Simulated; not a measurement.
## 2H-MoSe2 monolayer in a perpendicular field

Wanted: the out-of-plane response of the 2H-MoSe2 monolayer. A positive field points along +c.

Method: plane-wave DFT, r2SCAN-D4, built-in PAW (set soft_1); PAW set soft_1, in the first sound run; inputs show where later runs differ.

Experimental background.

“Electronic gap characterization at mesoscopic scale via scanning probe microscopy under ambient conditions” (2022, pmc:9359982) reports for MoSe2, by localized electric force microscopy (exfoliated monolayer on ITO glass, 300 K): band gap (electronic (quasiparticle) gap, monolayer) 2.22 ± 0.02 eV [monolayer on conducting ITO in ambient air; gap reduced by substrate screening].

Report form: the programs' logs are mostly left out.

### Step 1. Starting point

The cell holds 3 atoms: 2 Se and 1 Mo. Its edges and angles: a = 3.320 Å, b = 3.320 Å, c = 38.031 Å, α = 90.0°, β = 90.0°, γ = 120.0°. Vacuum lies along c.

### Step 2. Relaxing the slab

The starting cell is a guess, so the in-plane lattice and the atoms are relaxed first, with the slab cut off from its images along the normal.

File input.yaml:

```yaml
crystal:
  lattice:
    - [3.32, 0.0, 0.0]
    - [-1.66, 2.8752043406, 0.0]
    - [0.0, 0.0, 38.0310636746]
  atoms:
    - { symbol: Se, position: [0.3333333333, 0.6666666667, 0.4535765854] }
    - { symbol: Mo, position: [0.0, 0.0, 0.5] }
    - { symbol: Se, position: [0.3333333333, 0.6666666667, 0.5464234146] }
  periodic: [true, true, false]
kpoints:
  mp_grid: { grid: [12, 12, 1] }
hamiltonian:
  xc: r2scan
  dispersion: d4
  pseudopotentials: { kind: paw, paw: { folder: soft_1 } }
scf:
  occupations: { method: fermi_dirac, width: 0.05 }
  convergence: { dr2_threshold: 1.0e-09 }
relax:
  f_tol: 0.004
  max_steps: 90
  cell: {}
output:
  write_potential: true
  write_density: true
  volumetric_format: npy
```

Command:

```
$ dft run input.yaml --threads 4 --pin off --max-ram 6144MiB --backend cpu --events-out ev --progress --plain --runs-dir out
```

The job ended after 70 s (4 threads of Arm Neoverse V2, shared host; peak memory 1.3 GiB).

The steps of the relaxation:

```
step  energy less that of the first step (eV)  largest force component (eV/Å)  volume (Å³)
   1                                   0.0000                          1.6701       363.03
   2                                  -0.0865                          1.5051       364.26
   3                                  -0.1983                          0.2197       363.57
   4                                  -0.2026                          0.0237       361.69
   5                                  -0.2030                          0.0283       359.76
   6                                  -0.2031                          0.0032       360.20
  7*                                  -0.2030                          0.0032       360.20
```

Relaxation steps marked * repeat the geometry before them on a plane-wave basis chosen anew for their cell, so energy and pressure can jump there.

The run keeps the 12 symmetry operations that it works with, so distortions that break them were not tested.

| cell as run | before | after | change |
| --- | --- | --- | --- |
| a (Å) | 3.320 | 3.307 | -0.4 % |
| b (Å) | 3.320 | 3.307 | -0.4 % |

The atoms that moved most (Å, along periodic axes as changes of fractional coordinates times the final cell, across vacuum about the mean position):

| atom | dx | dy | dz | length |
| --- | --- | --- | --- | --- |
| Se3 | 0.000 | 0.000 | -0.111 | 0.111 |
| Se1 | 0.000 | 0.000 | 0.111 | 0.111 |

The relaxed structure:

```xyz
3
Lattice="3.3070 0.0000 0.0000 -1.6535 2.8640 0.0000 0.0000 0.0000 38.0311" Properties=species:S:1:pos:R:3
Se    0.0000    1.9093   17.3606
Mo    0.0000    0.0000   19.0155
Se    0.0000    1.9093   20.6705
```

The lattice constant a goes from 3.320 to 3.307 Å.

### Step 3. Single point, field 0

A sawtooth potential applies the field, turning back in the middle of the vacuum. With the dipole correction the typed value is the field outside the slab. The induced dipole is small, so the SCF threshold is tight.

The cell differs from the one that the last finished run ended in (c 38.031 → 21.310 Å).

File input.yaml:

```yaml
crystal:
  lattice:
    - [3.307014384, 0.0, 0.0]
    - [-1.653507192, 2.8639584672, 0.0]
    - [0.0, 0.0, 21.3099348791]
  atoms:
    - { symbol: Se, position: [0.3333333333, 0.6666666667, 0.4223382216] }
    - { symbol: Mo, position: [0.0, 0.0, 0.5] }
    - { symbol: Se, position: [0.3333333333, 0.6666666667, 0.5776617784] }
kpoints:
  mp_grid: { grid: [18, 18, 1] }
  band_path:
    path: [[0, 0, 0], [0.5, 0, 0], [0.33333333, 0.33333333, 0], [0, 0, 0]]
    npoints: 16
hamiltonian:
  xc: r2scan
  dispersion: d4
  pseudopotentials: { kind: paw, paw: { folder: soft_1 } }
scf:
  occupations: { method: fermi_dirac, width: 0.05 }
  convergence: { dr2_threshold: 1.0e-10 }
efield:
  axis: 3
  dipole_correction: true
  ramp_position: 0.97
  ramp_width: 0.06
  amplitude: 0
output:
  dos: { projected: true, e_range: [-6, 5] }
  bader: true
  write_potential: true
  write_density: true
  volumetric_format: npy
  elf: true
```

Elapsed: 23 s, on 4 threads; peak memory 0.96 GiB; 91 s of CPU time.

This step gave:

```
dipole along the normal            : -3.94e-6 e·Å
gap along the path                 : 1.557 eV
smallest direct gap along the path : 1.557 eV
ionisation energy, upper face      : 5.554 eV
electron affinity, upper face      : 3.997 eV
gap, the smaller of path and mesh  : 1.557 eV
```

Running mean over a fixed 2.5 Å (it still follows the layers) of the planar mean; the ramp of the sawtooth is left out. Table of electron's electrostatic potential energy less the Fermi level by z:

z (Å), electron's electrostatic potential energy less the Fermi level (eV) and a bar from the least value:
```
      3.0        4.8 ##############################
      3.5        4.8 ##############################
      4.0        4.8 ##############################
      4.5        4.8 ##############################
      5.0        4.8 ##############################
      5.5        4.8 ##############################
      6.0        4.7 ##############################
      6.5        4.6 ##############################
      7.0        4.0 ############################
      7.5        2.5 #########################
      8.0        0.8 ######################
      8.5       -1.2 ##################
      9.0       -3.8 #############
      9.5       -7.3 #####
     10.0       -9.4 #
     10.5      -10.0 
     11.0       -9.8 
     11.5       -8.8 ##
     12.0       -6.0 ########
     12.5       -2.6 ###############
     13.0       -0.4 ####################
     13.5        1.5 #######################
     14.0        3.1 ###########################
     14.5        4.3 #############################
     15.0        4.7 ##############################
     15.5        4.7 ##############################
     16.0        4.8 ##############################
     16.5        4.8 ##############################
     17.0        4.8 ##############################
     17.5        4.8 ##############################
     18.0        4.8 ##############################
```

The density of states has structure finer than the step of the table below, so its rows give means over 0.25 eV, whole bins alone (the curve runs from -6 to 2.77 eV). Peaks (eV: height): -5.700: 5.99, -4.790: 10.6, -3.930: 6.22, -2.550: 6.00, 1.250: 24.6, 1.550: 7.46, 2.110: 5.93.

The density of states by energy, zero at the Fermi level of the run, which the smearing sets inside the gap; means over each step:

```
energy (eV)  density of states (states/eV a cell)
      -5.75                                  4.43
      -5.50                                  1.33
      -5.25                                 0.775
      -5.00                                 0.712
      -4.75                                  5.22
      -4.50                                  2.37
      -4.25                                  1.23
      -4.00                                  3.88
      -3.75                                  3.33
      -3.50                                  1.83
      -3.25                                  1.53
      -3.00                                  2.09
      -2.75                                  3.57
      -2.50                                  4.00
      -2.25                                  2.31
      -2.00                                  2.11
      -1.75                                  2.34
      -1.50                                  3.20
      -1.25                                  2.50
      -1.00                                  1.59
      -0.75                                 0.161
      -0.50                                     0
      -0.25                                     0
       0.00                                     0
       0.25                                     0
       0.50                                     0
       0.75                                 0.143
       1.00                                  1.53
       1.25                                  6.25
       1.50                                  3.70
       1.75                                  4.20
       2.00                                  3.31
       2.25                                  2.96
       2.50                                  1.73
```

Projected DOS per atom over height of the atomic layer and energy from the Fermi level. Layers: Se Mo Se from below.

Ten even steps from '_' (0.00 states/eV) to '@' (2.84 states/eV), each cell a mean:
```
..::..
::++::
::%%::
::@@::
..++..
______
______
______
______
__--__
..##..
::::::
::::::
======
::--::
..::..
--==--
::::::
======
......
......
======
```
Columns: height of the atomic layer (Å) from 9 to 12.3; rows upwards: energy from the Fermi level (eV) from -5.96 to 2.77.

The electronic bands at the labelled points (eV, zero at the Fermi level of the run, which the smearing sets inside the gap):

```csv
point,band 20,band 21,band 22,band 23,band 24,band 25,band 26,band 27
Γ,-2.70,-2.06,-2.06,-1.00,2.24,2.24,2.49,2.49
halfway,-3.04,-2.34,-2.19,-1.57,1.25,1.61,2.02,3.09
M,-3.74,-2.78,-1.58,-1.50,1.23,1.68,3.09,3.50
halfway,-3.92,-3.18,-2.79,-1.06,1.16,1.98,2.55,3.53
K,-4.37,-3.85,-3.03,-0.78,0.77,2.06,2.51,3.92
halfway,-3.86,-2.63,-1.87,-1.55,1.03,1.57,1.78,3.35
Γ,-2.70,-2.06,-2.06,-1.00,2.24,2.24,2.49,2.49
```

Electrostatic potential energy in the ca plane at fractional y = 0.667, with atoms of Se within 0.2 Å of it. With pseudopotentials it is smooth inside the atoms' cores, unlike the true potential.

Values in eV, 5 rows by 16 columns, each cell a mean:
```
  5   5   5   5   5   5   4   1  -9  -9   1   4   5   5   5   5
  5   5   5   5   5   5   1  -5  -5  -5  -5   1   5   5   5   5
  5   5   5   5   5   5  -8 -10  -5  -5 -10  -8   5   5   5   5
  5   5   5   5   5   5  -8  -3  -6  -6  -3  -8   5   5   5   5
  5   5   5   5   5   5  -2 -11  -4  -4 -11  -2   5   5   5   5
```
Columns run along c (16.0 Å, from fractional 0.09 to 0.84 of the cell; values clipped at the 3rd and 97th percentile), rows up along a (3.3 Å). Atoms in or near the plane, at fractional coordinates: Se at (0.42, 0.33), Se at (0.58, 0.33).

Valence density in the ca plane at fractional y = 0.667, with atoms of Se within 0.2 Å of it. It is the smooth field of the valence electrons, not physical close to the nuclei.

Ten steps, logarithmic in the rise over the least value, from '0' (0 e/Å³) to '9' (38 e/Å³), each cell a mean:
```
00000000000000000000011122111000000000000000
00000000000000000000001122100000000000000000
00000000000000000001111111111110000000000000
00000000000000000112221111122221000000000000
00000000000000000136642111125642100000000000
00000000000000000249962101138972100000000000
00000000000000000148852111137862100000000000
00000000000000000123422111123431000000000000
00000000000000000011111111111110000000000000
```
Columns run along c (16.0 Å, from fractional 0.09 to 0.84 of the cell), rows up along a (3.3 Å). Atoms in or near the plane, at fractional coordinates: Se at (0.42, 0.33), Se at (0.58, 0.33).

ELF in the ca plane at fractional y = 0.667, with atoms of Se within 0.2 Å of it. It is the smooth field of the valence electrons, not physical close to the nuclei.

Ten even steps from '0' (0.00) to '9' (0.90), each cell a mean:
```
00000000000000000123431232124332100000000000
00000000000000000012221233112210000000000000
00000000000000013456653222246665320000000000
00000000000000257888886312578888864100000000
00000000000002579996577423675589986310000000
00000000000013689983147523662169997420000000
00000000000003589984257523673379997410000000
00000000000001468998787422687789985200000000
00000000000000135777775222367777642000000000
```
Columns run along c (16.0 Å, from fractional 0.09 to 0.84 of the cell), rows up along a (3.3 Å). Atoms in or near the plane, at fractional coordinates: Se at (0.42, 0.33), Se at (0.58, 0.33).

The gap is 1.56 eV, with the valence edge 5.55 eV and the conduction edge 4.00 eV under the upper vacuum level.

### Step 4. Single point, field 0.1 V/Å

input.yaml, as its differences from that of step 3:

```diff
@@ -24,8 +24,6 @@
   dipole_correction: true
-  ramp_position: 0.97
-  ramp_width: 0.06
-  amplitude: 0
+  ramp_position: 0.9484
+  ramp_width: 0.1032
+  amplitude: 0.1
 output:
-  dos: { projected: true, e_range: [-6, 5] }
-  bader: true
   write_potential: true
@@ -33,2 +31 @@
   volumetric_format: npy
-  elf: true
```

Run time: 21 s. Hardware: 4 threads; peak memory 0.95 GiB; 81 s of CPU time.

The dipole is 0.0287 e·Å, and the gap 1.557 eV.

### Step 5. Atoms held, field -0.1 V/Å

input.yaml, as its differences from that of step 4:

```diff
@@ -26,3 +26,3 @@
   ramp_width: 0.1032
-  amplitude: 0.1
+  amplitude: -0.1
 output:
```

It took 20 s on 4 threads; peak memory 0.97 GiB.

The dipole is -0.0287 e·Å, and the gap 1.557 eV.

### Step 6. Single point, field 0.5 V/Å

input.yaml, as its differences from that of step 5:

```diff
@@ -24,5 +24,5 @@
   dipole_correction: true
-  ramp_position: 0.9484
-  ramp_width: 0.1032
-  amplitude: -0.1
+  ramp_position: 0.8717
+  ramp_width: 0.2565
+  amplitude: 0.5
 output:
```

Wall time 20 s (4 threads); peak memory 0.96 GiB; 76 s of CPU time.

The dipole is 0.144 e·Å, and the gap 1.557 eV.

### Step 7. Atoms held, field -0.3 V/Å

input.yaml, as its differences from that of step 6:

```diff
@@ -24,6 +24,8 @@
   dipole_correction: true
-  ramp_position: 0.8717
-  ramp_width: 0.2565
-  amplitude: 0.5
+  ramp_position: 0.945
+  ramp_width: 0.11
+  amplitude: -0.3
 output:
+  dos: { projected: true, e_range: [-6, 5] }
+  bader: true
   write_potential: true
@@ -31 +33,2 @@
   volumetric_format: npy
+  elf: true
```

Wall time 24 s (4 threads); peak memory 0.96 GiB; 95 s of CPU time.

The dipole is -0.0862 e·Å, and the gap 1.557 eV.

### Step 8. Response, atoms held

This step: plane-wave DFT, r2SCAN-D4, built-in PAW (set soft_1); response to a field along the normal, atoms held; PAW set soft_1.

The dipoles give the slope, and the difference of two potentials shows where the field is screened.

Numbers from this step:

```yaml
equivalent_conductor_thickness_p_eps_0ae: 5.486 Å
distance_between_the_outer_atoms: 3.310 Å
```

Dipole of the cell against applied field:

| applied field (V/Å) | dipole of the cell (e·Å) |
| --- | --- |
| -0.300 | -0.0862 |
| -0.100 | -0.0287 |
| 0.000 | -3.9e-6 |
| 0.100 | 0.0287 |
| 0.500 | 0.144 |

Local field over the applied field, running mean. From the potentials at -0.1 and 0.1 V/Å; running mean over 2.5 Å. The local field over applied field by z:

z (Å), local field over applied field and a bar:
```
      4.5      0.999 ##############################
      5.0      0.996 ##############################
      5.5      0.988 ##############################
      6.0      0.964 #############################
      6.5      0.906 ###########################
      7.0      0.792 ########################
      7.5      0.633 ###################
      8.0      0.458 #############
      8.5      0.285 ########
      9.0      0.149 ####
      9.5      0.077 #
     10.0      0.049 
     10.5      0.035 
     11.0      0.039 
     11.5      0.057 #
     12.0      0.097 ##
     12.5      0.194 #####
     13.0      0.349 ##########
     13.5      0.526 ###############
     14.0      0.696 #####################
     14.5      0.842 #########################
     15.0      0.934 ############################
     15.5      0.976 #############################
     16.0      0.992 ##############################
     16.5      0.997 ##############################
     17.0      0.999 ##############################
```

Electrons, planar mean, per unit field. Table of induced electron density by z:

| z (Å) | induced electron density (e/Å³ per V/Å) |
| --- | --- |
| 4.5 | 5.1e-6 |
| 5.0 | 1.7e-5 |
| 5.5 | 5.3e-5 |
| 6.0 | 1.6e-4 |
| 6.5 | 4.7e-4 |
| 7.0 | 0.00125 |
| 7.5 | 0.00264 |
| 8.0 | 0.00350 |
| 8.5 | 0.00151 |
| 9.0 | 9.2e-4 |
| 9.5 | 5.5e-4 |
| 10.0 | -6.2e-4 |
| 10.5 | -2.1e-4 |
| 11.0 | 4.0e-4 |
| 11.5 | 3.7e-4 |
| 12.0 | -8.0e-4 |
| 12.5 | -0.00103 |
| 13.0 | -0.00244 |
| 13.5 | -0.00342 |
| 14.0 | -0.00206 |
| 14.5 | -8.8e-4 |
| 15.0 | -3.2e-4 |
| 15.5 | -1.1e-4 |
| 16.0 | -3.4e-5 |
| 16.5 | -1.1e-5 |
| 17.0 | -3.3e-6 |

The smaller of the gaps on the path and on the k-mesh, counted as 0 under 0.03 eV. The gap stays at 1.56 eV for applied field from -0.3 to 0.5 V/Å.

By hand: between -0.1 and 0.1 V/Å the dipole changes by 0.05743 e·Å, a slope of 0.2872 e·Å²/V. A perfect conductor of thickness t has p = ε₀AEt, so t = 180.95 × 0.2872 / 9.471 = 5.49 Å (e/ε₀ = 180.95 V·Å, A in Å²).

The induced dipole is that of a conductor 5.49 Å thick.

### Step 9. Field on, atoms free, field 0.1 V/Å

This step: plane-wave DFT, r2SCAN-D4, built-in PAW (set soft_1); PAW set soft_1.

Now the atoms may follow the field. A weak field makes forces of meV/Å to tens of meV/Å, so the force tolerance is set well below the usual one.

input.yaml, the sections that differ from step 7:

```yaml
kpoints:
  mp_grid: { grid: [12, 12, 1] }
efield:
  axis: 3
  dipole_correction: true
  ramp_position: 0.9484
  ramp_width: 0.1032
  amplitude: 0.1
relax:
  f_tol: 0.001
  max_steps: 60
output:
  write_potential: true
  write_density: true
  volumetric_format: npy
# crystal, hamiltonian, scf: as in step 7
```

Run time: 22 s. Hardware: 4 threads; peak memory 0.87 GiB; 83 s of CPU time.

Hardly anything moved in the relaxation; the energy changed by under 0.2 meV an atom.

Numbers from this step:

| Quantity | Value |
| --- | --- |
| dipole along the normal | 0.02875 e·Å |

The relaxation took 3 steps and lowered the energy by 2.3e-6 eV; the largest force on the free atoms ends at 3.9e-5 eV/Å.

The dipole is 0.0288 e·Å, and the gap on the mesh 1.557 eV.

### Step 10. Relaxing in the field, field -0.1 V/Å

The opposite sign, again from the field-free geometry; the difference of the two cancels what relaxes without a field.

input.yaml, as its differences from that of step 9:

```diff
@@ -23,3 +23,3 @@
   ramp_width: 0.1032
-  amplitude: 0.1
+  amplitude: -0.1
 relax:
```

Run time: 23 s. Hardware: 4 threads; peak memory 0.89 GiB.

Hardly anything moved in the relaxation; the energy changed by under 0.2 meV an atom.

This step gave:

- dipole along the normal: -0.02875 e·Å

The relaxation took 3 steps and lowered the energy by 2.3e-6 eV; the largest force on the free atoms ends at 3.8e-5 eV/Å.

The dipole is -0.0287 e·Å, and the gap on the mesh 1.557 eV.

(Part 1 of 2 ends here.)

[Logs are printed without paths, hosts, clocks, repeated set-up lines and the standing remarks that a program may print on its own settings, such as how far it seeks lower states.]

[Hosts, paths, dates, database ids (printed as entryN), source tags and the programs' standing remarks are cut or masked in the printed files.]

[Maps of the electrostatic potential energy from the program leave out the sawtooth potential of an applied field or a dipole correction, so their vacuum need not be flat; planar profiles and work functions include it.]
